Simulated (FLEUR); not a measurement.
# Magnetic state of CeMg from several starts

Does CeMg prefer parallel or opposed moments?

Program: FLEUR MaX-R8.1. Level of theory: PBE with U = 6 eV on Ce f; all-electron FLAPW, Dirac cores, scalar-relativistic bands. Results are calculated unless marked as measured.

## Step 1: The starting structure

Symmetry: Pm-3m, No. 221, cubic system. Conventional cell: a = 3.898 Å, b = 3.898 Å, c = 3.898 Å, α = 90.00°, β = 90.00°, γ = 90.00°. Nearest to Ce lie 8 Mg at 3.38 Å. Mg has 8 Ce at 3.38 Å nearest. Farther neighbours are not listed.

Coordinates:

```xyz
2
Lattice="3.8980 0.0000 0.0000 0.0000 3.8980 0.0000 0.0000 0.0000 3.8980" Properties=species:S:1:pos:R:3 pbc="T T T"
Ce    1.9490    1.9490    1.9490
Mg    0.0000    0.0000    0.0000
```

## Step 2: Start 1: ferro +

The parallel start is the test of whether parallel moments hold. A Hubbard U acts on the open shell, since semilocal functionals spread its electrons too much.

The file n_mmp_mat seeds the f occupations with whole cubic orbitals by Hund's first rule, so that the U acts from the first pass. inpgen writes inp.xml from crystal.txt; cutoffs, mixing, functional, smearing and local orbitals are then set in the file. The k list default-1 (kpts.xml, not shown) is a Γ-centred 6×6×6 mesh; where the ranks do not divide the number of points, some are split in two of half the weight.

Input file inp.xml:

```
<?xml version="1.0" encoding="UTF-8" standalone="no"?>
<fleurInput fleurInputVersion="0.39">
   <comment>
      CeMg
   </comment>
   <calculationSetup>
      <cutoffs Kmax="3.6" Gmax="10.8" GmaxXC="10.8" numbands="0"/>
      <scfLoop itmax="130" minDistance="0.0001" maxIterBroyd="15" imix="Anderson" alpha="0.05" precondParam="0.0" spinf="2.0" sdNocoIR="T"/>
      <coreElectrons ctail="T" frcor="F" kcrel="0" coretail_lmax="0"/>
      <xcFunctional name="pbe" relativisticCorrections="F"/>
      <magnetism jspins="2"/>
      <soc l_soc="F" theta="0.0" phi="0.0" spav="F"/>
      <expertModes spex="0" secvar="F"/>
      <geometryOptimization l_f="F" forcealpha="1.0" forcemix="BFGS" epsdisp="0.00001" epsforce="0.00001"/>
      <ldaU l_linMix="F" mixParam="0.05" spinf="1.0"/>
   </calculationSetup>
   <cell>
      <bzIntegration valenceElectrons="22.0" mode="hist" fermiSmearingEnergy="0.00183747">
         <kPointListSelection listName="default-1"/>
         <xi:include xmlns:xi="http://www.w3.org/2001/XInclude" href="kpts.xml"> </xi:include>
      </bzIntegration>
      <xi:include xmlns:xi="http://www.w3.org/2001/XInclude" href="sym.xml"> </xi:include>
      <bulkLattice scale="1.0">
         <bravaisMatrix>
            <row-1>    7.3661524336908002     0.0000000000000000     0.0000000000000000</row-1>
            <row-2>    0.0000000000000000     7.3661524336908002     0.0000000000000000</row-2>
            <row-3>    0.0000000000000000     0.0000000000000000     7.3661524336908002</row-3>
         </bravaisMatrix>
      </bulkLattice>
   </cell>
   <atomSpecies>
      <species name="Cerium (Ce1.000" element="Ce" atomicNumber="58">
         <mtSphere radius="2.8" gridPoints="925" logIncrement="0.014"/>
         <atomicCutoffs lmax="10" lnonsphr="8"/>
         <electronConfig flipSpins="F">
            <coreConfig>(1s1/2) (2s1/2) (2p1/2) (2p3/2) (3s1/2) (3p1/2) (3p3/2) (4s1/2) (3d3/2) (3d5/2) (4p1/2) (4p3/2) (4d3/2) (4d5/2)</coreConfig>
            <valenceConfig>(5s1/2) (5p1/2) (5p3/2) (6s1/2) (5d3/2) (5d5/2) (4f5/2) (4f7/2)</valenceConfig>
            <stateOccupation state="(5d3/2)" spinUp="0.2" spinDown="0.2"/>
            <stateOccupation state="(5d5/2)" spinUp="0.3" spinDown="0.3"/>
            <stateOccupation state="(4f5/2)" spinUp="0.4285714285714" spinDown="0.0"/>
            <stateOccupation state="(4f7/2)" spinUp="0.5714285714286" spinDown="0.0"/>
         </electronConfig>
         <energyParameters s="6" p="6" d="5" f="4"/>
         <ldaU l="3" U="6.0" J="0.0" l_amf="F"/>
         <lo type="SCLO" l="0" n="5" eDeriv="0"/>
         <lo type="SCLO" l="1" n="5" eDeriv="0"/>
      </species>
      <species name="Magnesium (Mg)" element="Mg" atomicNumber="12">
         <mtSphere radius="2.8" gridPoints="925" logIncrement="0.013"/>
         <atomicCutoffs lmax="10" lnonsphr="8"/>
         <electronConfig flipSpins="F">
            <coreConfig>(1s1/2)</coreConfig>
            <valenceConfig>(2s1/2) (2p1/2) (2p3/2) (3s1/2)</valenceConfig>
         </electronConfig>
         <energyParameters s="3" p="3" d="3" f="4"/>
         <lo type="SCLO" l="0" n="2" eDeriv="0"/>
         <lo type="SCLO" l="1" n="2" eDeriv="0"/>
      </species>
   </atomSpecies>
   <atomGroups>
      <atomGroup species="Cerium (Ce1.000">
         <relPos label="                   1">1.000/2.000 1.000/2.000 1.000/2.000</relPos>
         <force calculate="T" relaxXYZ="TTT"/>
      </atomGroup>
      <atomGroup species="Magnesium (Mg)">
         <relPos label="                   2">.0000000000 .0000000000 .0000000000</relPos>
         <force calculate="T" relaxXYZ="TTT"/>
      </atomGroup>
   </atomGroups>
   <output dos="F" band="F" slice="F">
      <bandDOS minEnergy="-.5*Htr" maxEnergy="0.5*Htr" sigma="0.015" storeEVData="T"/>
      <plotting iplot="0" polar="F">
         <plot TwoD="T" vec1="  1.0  0.0  0.0" vec2="  0.0  1.0  0.0" vec3="  0.0  0.0  1.0" zero="  0.0  0.0  0.0" file="plot"/>
      </plotting>
      <moessbauerParams electricFieldGradient="F" isomerShift="F" coreHyperfine="F" valenceHyperfine="F"/>
   </output>
</fleurInput>
```

Input file crystal.txt:

```
CeMg
&input film=F cartesian=F /
3.89800000000  0.00000000000  0.00000000000
0.00000000000  3.89800000000  0.00000000000
0.00000000000  0.00000000000  3.89800000000
1.8897261246
1.0 1.0 1.0

2
58 0.50000000000  0.50000000000  0.50000000000 : 1.000
12 0.00000000000  0.00000000000  0.00000000000

&kpt div1=6 div2=6 div3=6 gamma=T /
```

Run with:

```
OMP_NUM_THREADS=1 inpgen -f crystal.txt > inpgen.log  # inp.xml is then edited as shown
OMP_NUM_THREADS=1 mpirun -n 4 fleur_MPI > fleur.log
```

What it wrote:

```text
Welcome to FLEUR        (www.flapw.de)
      MaX-Release 8.1          (www.max-centre.eu)

 ========== k-point set info ==========
 Selected k-point list: default-1
 k-point list type: mesh
 6 x 6 x 6
 Number of k points: 20

 ------------Calculation Setup---------------------------
 Number of MPI-tasks      :            4
 Number of PE/node        :            4
 Number of OMP-threads    :            1
 k-points in parallel     :            4
 pe's per k-point         :            1
 No of k-point loops      :            5
 Eigenvalue solver        :       lapack
 Number of basis functions:          334
 Approximate size of matrices (H+S) per k-point:         0.002 GB
 --------------------------------------------------------
 Iteration:     1   Distance:      16.57367417 me/bohr^3
 Iteration:     2   Distance:      15.74843409 me/bohr^3
 Iteration:     3   Distance:       0.74779548 me/bohr^3
 Iteration:     4   Distance:       0.31350640 me/bohr^3
 Iteration:     5   Distance:       0.18453746 me/bohr^3
 Iteration:     6   Distance:       0.09128630 me/bohr^3
 Iteration:     7   Distance:       0.06110654 me/bohr^3
 Iteration:     8   Distance:       0.01667583 me/bohr^3
 Iteration:     9   Distance:       0.00574756 me/bohr^3
 Iteration:    10   Distance:       0.00492720 me/bohr^3
 Iteration:    11   Distance:       0.00199459 me/bohr^3
 Iteration:    12   Distance:       0.00090630 me/bohr^3
 Iteration:    13   Distance:       0.00104585 me/bohr^3
 Iteration:    14   Distance:       0.00053757 me/bohr^3
 Iteration:    15   Distance:       0.00011019 me/bohr^3
 Iteration:    16   Distance:       0.00010616 me/bohr^3
 Iteration:    17   Distance:       0.00005399 me/bohr^3

 ********************************************************************
 Run finished successfully
 Stop message:
   all done
 ********************************************************************

--- out.xml (last complete iteration) ---
<iteration numberForCurrentRun="   17" overallNumber="   17">
         [... left out ...]
         <bandgap value="0.0443506707" units="eV"/>
         <sumValenceSingleParticleEnergies value="-15.9476691404" units="Htr"/>
         <FermiEnergy value="0.2578546337" units="Htr"/>
         <valenceDensity>
            <mtCharges spin="1">
               <mtCharge atomType="1" total="5.3478850" s="1.0484696" p="2.8463031" d="0.4658538" f="0.9870383"/>
               <mtCharge atomType="2" total="4.6253240" s="1.3319787" p="3.2540405" d="0.0349899" f="0.0031221"/>
            </mtCharges>
            <mtCharges spin="2">
               <mtCharge atomType="1" total="4.3035737" s="1.0468280" p="2.8371754" d="0.4073308" f="0.0120435"/>
               <mtCharge atomType="2" total="4.6052648" s="1.3381365" p="3.2323510" d="0.0312171" f="0.0026067"/>
            </mtCharges>
            <spinDependentCharge spin="1" total="11.5809145" interstitial="1.6077056" mtSpheres="9.9732090"/>
            <spinDependentCharge spin="2" total="10.4190855" interstitial="1.5102470" mtSpheres="8.9088384"/>
            <totalCharge value="22.0000000000"/>
         </valenceDensity>
         [... left out ...]
         <allElectronCharges>
            <spinDependentCharge spin="1" total="35.5809145" interstitial="1.6077707" mtSpheres="33.9731438"/>
            <spinDependentCharge spin="2" total="34.4190854" interstitial="1.5103137" mtSpheres="32.9087718"/>
            <totalCharge value="69.9999999893"/>
         </allElectronCharges>
         <magneticMomentsInMTSpheres units="muBohr">
            <globalMagMoment atomType="1" vec="0.00000   0.00000   1.04431"/>
            <localMagMoment atomType="1" vec="0.00000   0.00000   1.04431"/>
            <globalMagMoment atomType="2" vec="0.00000   0.00000   0.02006"/>
            <localMagMoment atomType="2" vec="0.00000   0.00000   0.02006"/>
         </magneticMomentsInMTSpheres>
         <moessbauerParams unitsHFF="kG" unitsIS="e/bohr^3" unitsEFG="Htr/bohr^2">
         </moessbauerParams>
         <totalEnergy value="    -9065.6881032875" units="Htr">
            <sumOfEigenvalues value="    -5579.3894919165">
               <coreElectrons value="-5563.4418227761"/>
               <valenceElectrons value="-15.9476691404"/>
            </sumOfEigenvalues>
            <densityCoulombPotentialIntegral value="-14995.6431868823"/>
            <densityEffectivePotentialIntegral value="-15291.5596766887"/>
            <chargeDenXCDenIntegral value="-226.7660021196"/>
            <FockExchangeEnergyValence value="0.0000000000"/>
            <FockExchangeEnergyCore value="0.0000000000"/>
            <atomTypeDependentContributions atomType="1">
               <electronNucleiInteractionDifferentMTs value="10781.3391765550"/>
               <MadelungTerm value="-29.2963655753"/>
            </atomTypeDependentContributions>
            <atomTypeDependentContributions atomType="2">
               <electronNucleiInteractionDifferentMTs value="239.3362525620"/>
               <MadelungTerm value="-3.4032782768"/>
            </atomTypeDependentContributions>
            <dftUCorrection value="-0.1043804701"/>
            <tkbTimesEntropy value="0.0007692649"/>
            <freeEnergy value="-9065.6888725524"/>
            <extrapolationTo0K value="-9065.6884879200"/>
         </totalEnergy>
         <ldaUDensityMatrix>
            <densityMatrixFor spin="1" atomType="1" uIndex="1" l="3" U="6.00000000" J="0.00000000">
               (+0.00200,+0.00000) (+0.00000,+0.00000) (+0.00000,+0.00000) (+0.00000,+0.00000) (-0.00134,+0.00000) (+0.00000,+0.00000) (+0.00000,+0.00000)
               (+0.00000,+0.00000) (+0.48835,+0.00000) (+0.00000,+0.00000) (+0.00000,+0.00000) (+0.00000,+0.00000) (-0.48463,+0.00000) (+0.00000,+0.00000)
               (+0.00000,+0.00000) (+0.00000,+0.00000) (+0.00269,+0.00000) (+0.00000,+0.00000) (+0.00000,+0.00000) (+0.00000,+0.00000) (-0.00134,+0.00000)
               (+0.00000,+0.00000) (+0.00000,+0.00000) (+0.00000,+0.00000) (+0.00096,+0.00000) (+0.00000,+0.00000) (+0.00000,+0.00000) (+0.00000,+0.00000)
               (-0.00134,+0.00000) (+0.00000,+0.00000) (+0.00000,+0.00000) (+0.00000,+0.00000) (+0.00269,+0.00000) (+0.00000,+0.00000) (+0.00000,+0.00000)
               (+0.00000,+0.00000) (-0.48463,+0.00000) (+0.00000,+0.00000) (+0.00000,+0.00000) (+0.00000,+0.00000) (+0.48835,+0.00000) (+0.00000,+0.00000)
               (+0.00000,+0.00000) (+0.00000,+0.00000) (-0.00134,+0.00000) (+0.00000,+0.00000) (+0.00000,+0.00000) (+0.00000,+0.00000) (+0.00200,+0.00000)
            </densityMatrixFor>
            <densityMatrixFor spin="2" atomType="1" uIndex="1" l="3" U="6.00000000" J="0.00000000">
               (+0.00167,+0.00000) (+0.00000,+0.00000) (+0.00000,+0.00000) (+0.00000,+0.00000) (-0.00089,+0.00000) (+0.00000,+0.00000) (+0.00000,+0.00000)
               (+0.00000,+0.00000) (+0.00173,+0.00000) (+0.00000,+0.00000) (+0.00000,+0.00000) (+0.00000,+0.00000) (+0.00109,+0.00000) (+0.00000,+0.00000)
               (+0.00000,+0.00000) (+0.00000,+0.00000) (+0.00213,+0.00000) (+0.00000,+0.00000) (+0.00000,+0.00000) (+0.00000,+0.00000) (-0.00089,+0.00000)
               (+0.00000,+0.00000) (+0.00000,+0.00000) (+0.00000,+0.00000) (+0.00098,+0.00000) (+0.00000,+0.00000) (+0.00000,+0.00000) (+0.00000,+0.00000)
               (-0.00089,+0.00000) (+0.00000,+0.00000) (+0.00000,+0.00000) (+0.00000,+0.00000) (+0.00213,+0.00000) (+0.00000,+0.00000) (+0.00000,+0.00000)
               (+0.00000,+0.00000) (+0.00109,+0.00000) (+0.00000,+0.00000) (+0.00000,+0.00000) (+0.00000,+0.00000) (+0.00173,+0.00000) (+0.00000,+0.00000)
               (+0.00000,+0.00000) (+0.00000,+0.00000) (-0.00089,+0.00000) (+0.00000,+0.00000) (+0.00000,+0.00000) (+0.00000,+0.00000) (+0.00167,+0.00000)
            </densityMatrixFor>
         </ldaUDensityMatrix>
         <ldaUDensityMatrixConvergence>
            <distance spin="1" distance="0.000001"/>
            <distance spin="2" distance="0.000000"/>
         </ldaUDensityMatrixConvergence>
         <densityConvergence units="me/bohr^3">
            <chargeDensity spin="1" distance="0.0000389675"/>
            <chargeDensity spin="2" distance="0.0000311428"/>
            <overallChargeDensity distance="0.0000454074"/>
            <spinDensity distance="0.0000539894"/>
         </densityConvergence>
      </iteration>
```

The job ended after 16 s (4 MPI ranks of Intel Xeon Platinum 8488C (Sapphire Rapids), shared host; peak memory 0.27 GiB).

Read from the output:

| Item | Value |
| --- | --- |
| free energy | -246689.9615 eV |
| program's band gap on this mesh (in a metal only a level spacing) | 0.04435 eV |
| magnetization | 1.162 μB |
| final state | ferromagnetic |
| largest moment | 1.044 μB |

After 17 cycles the largest moment stands at 1.04 μB.

(Part 1 of 3 ends here.)

[Logs and program files are shortened in this print: banners, set-up blocks, solver, clock and traceback lines can be left out without a mark of their own.]

[Logs are printed without paths, hosts, clocks, repeated set-up lines and the standing remarks that a program may print on its own settings, such as how far it seeks lower states.]

[Hosts, paths, dates, database ids (printed as entryN), source tags and the programs' standing remarks are cut or masked in the printed files.]

[Where a cell is said to come from a database of computed structures, the database is the Materials Project.]
